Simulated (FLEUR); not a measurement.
# Collinear magnetic orders of GdIn with FLEUR

Aim: find out whether GdIn carries moments, and which collinear order costs least.

Calculated with FLEUR MaX-R8.1; PBE with U = 6.7 eV, J = 0.7 eV on Gd f; all-electron FLAPW, Dirac cores, scalar-relativistic bands.

Most raw output is cut from this account.

**1. The starting structure**

The structure is cubic, space group Pm-3m (No. 221). The conventional cell has a = 3.830 Å, b = 3.830 Å, c = 3.830 Å, α = 90.00°, β = 90.00°, γ = 90.00°. Nearest to Gd lie 8 In at 3.32 Å. Nearest to In lie 8 Gd at 3.32 Å. Farther neighbours are not listed.

As a file:

```cif
data_structure
_symmetry_space_group_name_H-M 'Pm-3m'
_symmetry_Int_Tables_number 221
_cell_length_a 3.8300
_cell_length_b 3.8300
_cell_length_c 3.8300
_cell_angle_alpha 90.000
_cell_angle_beta 90.000
_cell_angle_gamma 90.000
_cell_volume 56.18
loop_
_atom_site_label
_atom_site_type_symbol
_atom_site_symmetry_multiplicity
_atom_site_Wyckoff_symbol
_atom_site_fract_x
_atom_site_fract_y
_atom_site_fract_z
_atom_site_occupancy
Gd1 Gd 1 a 0.00000 0.00000 0.00000 1
In1 In 1 b 0.50000 0.50000 0.50000 1
```

**2. Run 1 (ferro +)**

The parallel start comes first: it shows whether parallel moments hold. A Hubbard U acts on the open shell, since semilocal functionals spread its electrons too much.

The file n_mmp_mat seeds the f occupations with whole cubic orbitals by Hund's first rule, so that the U acts from the first pass. inpgen writes inp.xml from crystal.txt; cutoffs, mixing, functional, smearing and local orbitals are then set in the file. The k list default-1 (kpts.xml, not shown) is a Γ-centred 6×6×6 mesh; where the ranks do not divide the number of points, some are split in two of half the weight.

File inp.xml:

```
<?xml version="1.0" encoding="UTF-8" standalone="no"?>
<fleurInput fleurInputVersion="0.39">
   <comment>
      GdIn
   </comment>
   <calculationSetup>
      <cutoffs Kmax="3.6" Gmax="10.8" GmaxXC="10.8" numbands="0"/>
      <scfLoop itmax="130" minDistance="0.0001" maxIterBroyd="15" imix="Anderson" alpha="0.05" precondParam="0.0" spinf="2.0" sdNocoIR="T"/>
      <coreElectrons ctail="T" frcor="F" kcrel="0" coretail_lmax="0"/>
      <xcFunctional name="pbe" relativisticCorrections="F"/>
      <magnetism jspins="2"/>
      <soc l_soc="F" theta="0.0" phi="0.0" spav="F"/>
      <expertModes spex="0" secvar="F"/>
      <geometryOptimization l_f="F" forcealpha="1.0" forcemix="BFGS" epsdisp="0.00001" epsforce="0.00001"/>
      <ldaU l_linMix="F" mixParam="0.05" spinf="1.0"/>
   </calculationSetup>
   <cell>
      <bzIntegration valenceElectrons="31.0" mode="hist" fermiSmearingEnergy="0.00183747">
         <kPointListSelection listName="default-1"/>
         <xi:include xmlns:xi="http://www.w3.org/2001/XInclude" href="kpts.xml"> </xi:include>
      </bzIntegration>
      <xi:include xmlns:xi="http://www.w3.org/2001/XInclude" href="sym.xml"> </xi:include>
      <bulkLattice scale="1.0">
         <bravaisMatrix>
            <row-1>    7.2376510572179997     0.0000000000000000     0.0000000000000000</row-1>
            <row-2>    0.0000000000000000     7.2376510572179997     0.0000000000000000</row-2>
            <row-3>    0.0000000000000000     0.0000000000000000     7.2376510572179997</row-3>
         </bravaisMatrix>
      </bulkLattice>
   </cell>
   <atomSpecies>
      <species name="Gadolinium7.000" element="Gd" atomicNumber="64">
         <mtSphere radius="2.8" gridPoints="925" logIncrement="0.014"/>
         <atomicCutoffs lmax="10" lnonsphr="8"/>
         <electronConfig flipSpins="F">
            <coreConfig>(1s1/2) (2s1/2) (2p1/2) (2p3/2) (3s1/2) (3p1/2) (3p3/2) (4s1/2) (3d3/2) (3d5/2) (4p1/2) (4p3/2) (4d3/2) (4d5/2)</coreConfig>
            <valenceConfig>(5s1/2) (5p1/2) (5p3/2) (6s1/2) (4f5/2) (4f7/2) (5d3/2) (5d5/2)</valenceConfig>
            <stateOccupation state="(4f5/2)" spinUp="2.5" spinDown="0.5"/>
            <stateOccupation state="(4f7/2)" spinUp="4.0" spinDown="0.0"/>
            <stateOccupation state="(5d3/2)" spinUp="0.4" spinDown="0.0"/>
            <stateOccupation state="(5d5/2)" spinUp="0.6" spinDown="0.0"/>
         </electronConfig>
         <energyParameters s="6" p="6" d="5" f="4"/>
         <ldaU l="3" U="6.7" J="0.7" l_amf="F"/>
         <lo type="SCLO" l="0" n="5" eDeriv="0"/>
         <lo type="SCLO" l="1" n="5" eDeriv="0"/>
      </species>
      <species name="Indium (In)" element="In" atomicNumber="49">
         <mtSphere radius="2.8" gridPoints="925" logIncrement="0.014"/>
         <atomicCutoffs lmax="10" lnonsphr="8"/>
         <electronConfig flipSpins="F">
            <coreConfig>(1s1/2) (2s1/2) (2p1/2) (2p3/2) (3s1/2) (3p1/2) (3p3/2) (4s1/2) (3d3/2) (3d5/2) (4p1/2) (4p3/2)</coreConfig>
            <valenceConfig>(5s1/2) (4d3/2) (4d5/2) (5p1/2) (5p3/2)</valenceConfig>
            <stateOccupation state="(5p1/2)" spinUp="0.166667" spinDown="0.166667"/>
            <stateOccupation state="(5p3/2)" spinUp="0.333333" spinDown="0.333333"/>
         </electronConfig>
         <energyParameters s="5" p="5" d="5" f="4"/>
         <lo type="SCLO" l="2" n="4" eDeriv="0"/>
      </species>
   </atomSpecies>
   <atomGroups>
      <atomGroup species="Gadolinium7.000">
         <relPos label="                   1">.0000000000 .0000000000 .0000000000</relPos>
         <force calculate="T" relaxXYZ="TTT"/>
      </atomGroup>
      <atomGroup species="Indium (In)">
         <relPos label="                   2">1.000/2.000 1.000/2.000 1.000/2.000</relPos>
         <force calculate="T" relaxXYZ="TTT"/>
      </atomGroup>
   </atomGroups>
   <output dos="F" band="F" slice="F">
      <bandDOS minEnergy="-.5*Htr" maxEnergy="0.5*Htr" sigma="0.015" storeEVData="T"/>
      <plotting iplot="0" polar="F">
         <plot TwoD="T" vec1="  1.0  0.0  0.0" vec2="  0.0  1.0  0.0" vec3="  0.0  0.0  1.0" zero="  0.0  0.0  0.0" file="plot"/>
      </plotting>
      <moessbauerParams electricFieldGradient="F" isomerShift="F" coreHyperfine="F" valenceHyperfine="F"/>
   </output>
</fleurInput>
```

File crystal.txt:

```
GdIn
&input film=F cartesian=F /
3.83000000000  0.00000000000  0.00000000000
0.00000000000  3.83000000000  0.00000000000
0.00000000000  0.00000000000  3.83000000000
1.8897261246
1.0 1.0 1.0

2
64 0.00000000000  0.00000000000  0.00000000000 : 7.000
49 0.50000000000  0.50000000000  0.50000000000

&kpt div1=6 div2=6 div3=6 gamma=T /
```

Run with:

```sh
$ OMP_NUM_THREADS=1 inpgen -f crystal.txt > inpgen.log  # inp.xml is then edited as shown
$ OMP_NUM_THREADS=1 mpirun -n 4 fleur_MPI > fleur.log
```

Wall time 21 s (4 MPI ranks of Intel Xeon Platinum 8259CL at 2.50GHz (Skylake/Cascade Lake), shared host); peak memory 0.25 GiB; 84 s of CPU time.

This step gave:

| Quantity | Value |
| --- | --- |
| free energy | -467053.3250 eV |
| program's band gap on this mesh (in a metal only a level spacing) | 0.008204 eV |
| magnetization | 7.351 μB |
| final state | ferromagnetic |
| largest moment | 7.213 μB |

After 19 cycles the largest moment stands at 7.21 μB.

**3. Run 2 (antiferro q=(1/2,1/2,1/2) +-)**

An opposed order shows whether neighbours prefer unlike signs.

The cell is doubled to 4 atoms to hold this order. The mesh is halved along the doubled vector, so that both cells sample the same points. The k list default-1 (kpts.xml, not shown) is a Γ-centred 3×6×6 mesh.

inp.xml, as its differences from that of step 2:

```diff
@@ -17,3 +17,3 @@
    <cell>
-      <bzIntegration valenceElectrons="31.0" mode="hist" fermiSmearingEnergy="0.00183747">
+      <bzIntegration valenceElectrons="62.0" mode="hist" fermiSmearingEnergy="0.00183747">
          <kPointListSelection listName="default-1"/>
@@ -24,5 +24,5 @@
          <bravaisMatrix>
-            <row-1>    7.2376510572179997     0.0000000000000000     0.0000000000000000</row-1>
-            <row-2>    0.0000000000000000     7.2376510572179997     0.0000000000000000</row-2>
-            <row-3>    0.0000000000000000     0.0000000000000000     7.2376510572179997</row-3>
+            <row-1>   14.4753021144359995     0.0000000000000000     0.0000000000000000</row-1>
+            <row-2>    7.2376510572179997     7.2376510572179997     0.0000000000000000</row-2>
+            <row-3>    7.2376510572179997     0.0000000000000000     7.2376510572179997</row-3>
          </bravaisMatrix>
@@ -41,2 +41,18 @@
             <stateOccupation state="(5d5/2)" spinUp="0.6" spinDown="0.0"/>
+         </electronConfig>
+         <energyParameters s="6" p="6" d="5" f="4"/>
+         <ldaU l="3" U="6.7" J="0.7" l_amf="F"/>
+         <lo type="SCLO" l="0" n="5" eDeriv="0"/>
+         <lo type="SCLO" l="1" n="5" eDeriv="0"/>
+      </species>
+      <species name="Gadolinium-7.000" element="Gd" atomicNumber="64">
+         <mtSphere radius="2.8" gridPoints="925" logIncrement="0.014"/>
+         <atomicCutoffs lmax="10" lnonsphr="8"/>
+         <electronConfig flipSpins="F">
+            <coreConfig>(1s1/2) (2s1/2) (2p1/2) (2p3/2) (3s1/2) (3p1/2) (3p3/2) (4s1/2) (3d3/2) (3d5/2) (4p1/2) (4p3/2) (4d3/2) (4d5/2)</coreConfig>
+            <valenceConfig>(5s1/2) (5p1/2) (5p3/2) (6s1/2) (4f5/2) (4f7/2) (5d3/2) (5d5/2)</valenceConfig>
+            <stateOccupation state="(4f5/2)" spinUp="0.5" spinDown="2.5"/>
+            <stateOccupation state="(4f7/2)" spinUp="0.0" spinDown="4.0"/>
+            <stateOccupation state="(5d3/2)" spinUp="0.0" spinDown="0.4"/>
+            <stateOccupation state="(5d5/2)" spinUp="0.0" spinDown="0.6"/>
          </electronConfig>
@@ -65,4 +81,9 @@
       </atomGroup>
+      <atomGroup species="Gadolinium-7.000">
+         <relPos label="                   2">1.000/2.000 .0000000000 .0000000000</relPos>
+         <force calculate="T" relaxXYZ="TTT"/>
+      </atomGroup>
       <atomGroup species="Indium (In)">
-         <relPos label="                   2">1.000/2.000 1.000/2.000 1.000/2.000</relPos>
+         <relPos label="                   3">-1.000/4.000 1.000/2.000 1.000/2.000</relPos>
+         <relPos label="                   4">1.000/4.000 1.000/2.000 1.000/2.000</relPos>
          <force calculate="T" relaxXYZ="TTT"/>
```

File crystal.txt:

```
GdIn
&input film=F cartesian=F /
7.66000000000  0.00000000000  0.00000000000
3.83000000000  3.83000000000  0.00000000000
3.83000000000  0.00000000000  3.83000000000
1.8897261246
1.0 1.0 1.0

4
64 0.00000000000  0.00000000000  0.00000000000 : 7.000
64 0.50000000000  0.00000000000  0.00000000000 : -7.000
49 0.75000000000  0.50000000000  0.50000000000
49 0.25000000000  0.50000000000  0.50000000000

&kpt div1=3 div2=6 div3=6 gamma=T /
```

The job ended after 58 s (4 MPI ranks; peak memory 0.39 GiB).

Spin moment in the muffin-tin sphere by atom:

```csv
atom,spin moment in the muffin-tin sphere (μB)
Gd1,7.18
Gd2,-7.18
In3,0.00
In4,0.00
```

Read from the output:

* free energy: -934106.6506 eV
* program's band gap on this mesh (in a metal only a level spacing): 0.08458 eV
* magnetization: 0 μB
* final state: antiferromagnetic

It lies 0.258 meV a seeded atom under the first start, and its largest moment is 7.18 μB against 7.21 μB.

**4. Order 3, typed as antiferro q=(0,1/2,1/2) +-**

Reversing part of the moments tests the sign of the couplings between them.

This order needs a doubled cell of 4 atoms. The mesh is halved along the doubled vector, so that both cells sample the same points. The k list default-1 (kpts.xml, not shown) is a Γ-centred 6×3×6 mesh.

inp.xml, as its differences from that of step 3:

```diff
@@ -24,5 +24,5 @@
          <bravaisMatrix>
-            <row-1>   14.4753021144359995     0.0000000000000000     0.0000000000000000</row-1>
-            <row-2>    7.2376510572179997     7.2376510572179997     0.0000000000000000</row-2>
-            <row-3>    7.2376510572179997     0.0000000000000000     7.2376510572179997</row-3>
+            <row-1>    7.2376510572179997     0.0000000000000000     0.0000000000000000</row-1>
+            <row-2>    0.0000000000000000    14.4753021144359995     0.0000000000000000</row-2>
+            <row-3>    0.0000000000000000     7.2376510572179997     7.2376510572179997</row-3>
          </bravaisMatrix>
@@ -82,3 +82,3 @@
       <atomGroup species="Gadolinium-7.000">
-         <relPos label="                   2">1.000/2.000 .0000000000 .0000000000</relPos>
+         <relPos label="                   2">.0000000000 1.000/2.000 .0000000000</relPos>
          <force calculate="T" relaxXYZ="TTT"/>
@@ -86,4 +86,4 @@
       <atomGroup species="Indium (In)">
-         <relPos label="                   3">-1.000/4.000 1.000/2.000 1.000/2.000</relPos>
-         <relPos label="                   4">1.000/4.000 1.000/2.000 1.000/2.000</relPos>
+         <relPos label="                   3">1.000/2.000 .0000000000 1.000/2.000</relPos>
+         <relPos label="                   4">1.000/2.000 1.000/2.000 1.000/2.000</relPos>
          <force calculate="T" relaxXYZ="TTT"/>
```

File crystal.txt:

```
GdIn
&input film=F cartesian=F /
3.83000000000  0.00000000000  0.00000000000
0.00000000000  7.66000000000  0.00000000000
0.00000000000  3.83000000000  3.83000000000
1.8897261246
1.0 1.0 1.0

4
64 0.00000000000  0.00000000000  0.00000000000 : 7.000
64 0.00000000000  0.50000000000  0.00000000000 : -7.000
49 0.50000000000  0.00000000000  0.50000000000
49 0.50000000000  0.50000000000  0.50000000000

&kpt div1=6 div2=3 div3=6 gamma=T /
```

The job ended after 84 s (4 MPI ranks; peak memory 0.45 GiB; 5.6 min of CPU time).

Spin moment in the muffin-tin sphere by atom:

```csv
atom,spin moment in the muffin-tin sphere (μB)
Gd1,7.23
Gd2,-7.23
In3,0.00
In4,0.00
```

This step gave:

| Item | Value |
| --- | --- |
| free energy | -934106.6695 eV |
| program's band gap on this mesh (in a metal only a level spacing) | 0.05125 eV |
| magnetization | 0 μB |
| final state | antiferromagnetic |

It lies 9.72 meV a seeded atom under the first start, and its largest moment is 7.23 μB against 7.21 μB.

**5. Another try**

An input with a fault is tried, to see how the program answers.

inp.xml, as its differences from that of step 2:

```diff
@@ -7,3 +7,3 @@
       <cutoffs Kmax="3.6" Gmax="10.8" GmaxXC="10.8" numbands="0"/>
-      <scfLoop itmax="130" minDistance="0.0001" maxIterBroyd="15" imix="Anderson" alpha="0.05" precondParam="0.0" spinf="2.0" sdNocoIR="T"/>
+      <scfLoop itmax="75" minDistance="0.0001" maxIterBroyd="15" imix="Anderson" alpha="small" precondParam="0.0" spinf="2.0" sdNocoIR="T"/>
       <coreElectrons ctail="T" frcor="F" kcrel="0" coretail_lmax="0"/>
```

crystal.txt is that of step 2.

Wall time 2.7 s (4 MPI ranks); peak memory 0.12 GiB.

The program refused the input before any cycle.

The program's message: “Error in expression:Unknown character string found: small”

The fault in the input: a word for a number.

The field takes a number or an expression of known constants, and this word is neither.

**6. Ranking**

Free energies are divided by the number of seeded atoms, so that cells of unlike size compare. Wavevectors q in the names are fractions of the primitive cell's reciprocal vectors.

Orders:

```csv
start,final state,typed order kept,energy over the lowest (meV a seeded atom),largest sphere moment (μB),net moment (μB a primitive cell),mesh matched,CPU time (s)
ferro +,ferromagnetic,yes,9.717,7.213,7.351,yes,84.28
"antiferro q=(1/2,1/2,1/2) +-",antiferromagnetic,yes,9.459,7.177,0,yes,231.2
"antiferro q=(0,1/2,1/2) +-",antiferromagnetic,yes,0,7.227,0,yes,335.7
```

**7. Spin–orbit coupling, moments along [001]**

Spin–orbit coupling ties the spins to the lattice and lets orbital moments form.

A new self-consistent run of the start antiferro q=(0,1/2,1/2) +-, with the moments along z. Here n_mmp_mat seeds f states of whole m by Hund's three rules.

inp.xml, as its differences from that of step 2:

```diff
@@ -6,3 +6,3 @@
    <calculationSetup>
-      <cutoffs Kmax="3.6" Gmax="10.8" GmaxXC="10.8" numbands="0"/>
+      <cutoffs Kmax="3.6" Gmax="10.8" GmaxXC="10.8" numbands="142"/>
       <scfLoop itmax="130" minDistance="0.0001" maxIterBroyd="15" imix="Anderson" alpha="0.05" precondParam="0.0" spinf="2.0" sdNocoIR="T"/>
@@ -11,3 +11,3 @@
       <magnetism jspins="2"/>
-      <soc l_soc="F" theta="0.0" phi="0.0" spav="F"/>
+      <soc l_soc="T" theta="0.0" phi="0.0" spav="F"/>
       <expertModes spex="0" secvar="F"/>
@@ -17,3 +17,3 @@
    <cell>
-      <bzIntegration valenceElectrons="31.0" mode="hist" fermiSmearingEnergy="0.00183747">
+      <bzIntegration valenceElectrons="62.0" mode="hist" fermiSmearingEnergy="0.00183747">
          <kPointListSelection listName="default-1"/>
@@ -25,4 +25,4 @@
             <row-1>    7.2376510572179997     0.0000000000000000     0.0000000000000000</row-1>
-            <row-2>    0.0000000000000000     7.2376510572179997     0.0000000000000000</row-2>
-            <row-3>    0.0000000000000000     0.0000000000000000     7.2376510572179997</row-3>
+            <row-2>    0.0000000000000000    14.4753021144359995     0.0000000000000000</row-2>
+            <row-3>    0.0000000000000000     7.2376510572179997     7.2376510572179997</row-3>
          </bravaisMatrix>
@@ -41,2 +41,18 @@
             <stateOccupation state="(5d5/2)" spinUp="0.6" spinDown="0.0"/>
+         </electronConfig>
+         <energyParameters s="6" p="6" d="5" f="4"/>
+         <ldaU l="3" U="6.7" J="0.7" l_amf="F"/>
+         <lo type="SCLO" l="0" n="5" eDeriv="0"/>
+         <lo type="SCLO" l="1" n="5" eDeriv="0"/>
+      </species>
+      <species name="Gadolinium-7.000" element="Gd" atomicNumber="64">
+         <mtSphere radius="2.8" gridPoints="925" logIncrement="0.014"/>
+         <atomicCutoffs lmax="10" lnonsphr="8"/>
+         <electronConfig flipSpins="F">
+            <coreConfig>(1s1/2) (2s1/2) (2p1/2) (2p3/2) (3s1/2) (3p1/2) (3p3/2) (4s1/2) (3d3/2) (3d5/2) (4p1/2) (4p3/2) (4d3/2) (4d5/2)</coreConfig>
+            <valenceConfig>(5s1/2) (5p1/2) (5p3/2) (6s1/2) (4f5/2) (4f7/2) (5d3/2) (5d5/2)</valenceConfig>
+            <stateOccupation state="(4f5/2)" spinUp="0.5" spinDown="2.5"/>
+            <stateOccupation state="(4f7/2)" spinUp="0.0" spinDown="4.0"/>
+            <stateOccupation state="(5d3/2)" spinUp="0.0" spinDown="0.4"/>
+            <stateOccupation state="(5d5/2)" spinUp="0.0" spinDown="0.6"/>
          </electronConfig>
@@ -65,4 +81,9 @@
       </atomGroup>
+      <atomGroup species="Gadolinium-7.000">
+         <relPos label="                   2">.0000000000 1.000/2.000 .0000000000</relPos>
+         <force calculate="T" relaxXYZ="TTT"/>
+      </atomGroup>
       <atomGroup species="Indium (In)">
-         <relPos label="                   2">1.000/2.000 1.000/2.000 1.000/2.000</relPos>
+         <relPos label="                   3">1.000/2.000 .0000000000 1.000/2.000</relPos>
+         <relPos label="                   4">1.000/2.000 1.000/2.000 1.000/2.000</relPos>
          <force calculate="T" relaxXYZ="TTT"/>
```

File crystal.txt:

```
GdIn
&input film=F cartesian=F /
3.83000000000  0.00000000000  0.00000000000
0.00000000000  7.66000000000  0.00000000000
0.00000000000  3.83000000000  3.83000000000
1.8897261246
1.0 1.0 1.0

4
64 0.00000000000  0.00000000000  0.00000000000 : 7.000
64 0.00000000000  0.50000000000  0.00000000000 : -7.000
49 0.50000000000  0.00000000000  0.50000000000
49 0.50000000000  0.50000000000  0.50000000000

&soc 0.0000000 0.0000000 /
&kpt div1=6 div2=3 div3=6 gamma=T /
```

Wall time 4.9 min (4 MPI ranks); peak memory 0.76 GiB.

Spin moment in the muffin-tin sphere by atom:

```csv
atom,spin moment in the muffin-tin sphere (μB)
Gd1,7.22
Gd2,-7.22
In3,0.00
In4,0.00
```

This step gave:

- free energy: -934107.4038 eV
- program's band gap on this mesh (in a metal only a level spacing): 6.12e-4 eV
- magnetization: 0 μB
- final state: antiferromagnetic
- orbital moment along the spin: -0.03137 μB

Orbital moment in the sphere, along the spin axis by atom:

```csv
atom,"orbital moment in the sphere, along the spin axis (μB)"
Gd1,-0.0314
Gd2,0.0314
In3,0.0000
In4,0.0000
```

**8. Outcome**

```yaml
lowest_state_found: antiferromagnetic (typed antiferro q=(0,1/2,1/2) +-)
largest_site_spin_moment: 7.23 μB
next_finished_state: antiferromagnetic, 9.46 meV a seeded atom higher
orbital_moment_on_the_atom_of_largest_spin_along_its_spin_spin_orbit_run: -0.0314 μB
spin_plus_orbital_moment: Gd 7.19 μB
```

In words: The lowest state found is antiferromagnetic, reached from the start antiferro q=(0,1/2,1/2) +-, with moments up to 7.23 μB. The next finished state costs 9.5 meV a seeded atom. The shell is near half filling, where Hund's rules give no orbital moment. This is the lowest of 3 finished starts, no proof of the ground state. The f shell is half filled, so the spin-only picture is fair.

[Logs and program files are shortened in this print: banners, set-up blocks, solver, clock and traceback lines can be left out without a mark of their own.]

[Logs are printed without paths, hosts, clocks, repeated set-up lines and the standing remarks that a program may print on its own settings, such as how far it seeks lower states.]

[Hosts, paths, dates, database ids (printed as entryN), source tags and the programs' standing remarks are cut or masked in the printed files.]

[Where a cell is said to come from a database of computed structures, the database is the Materials Project.]
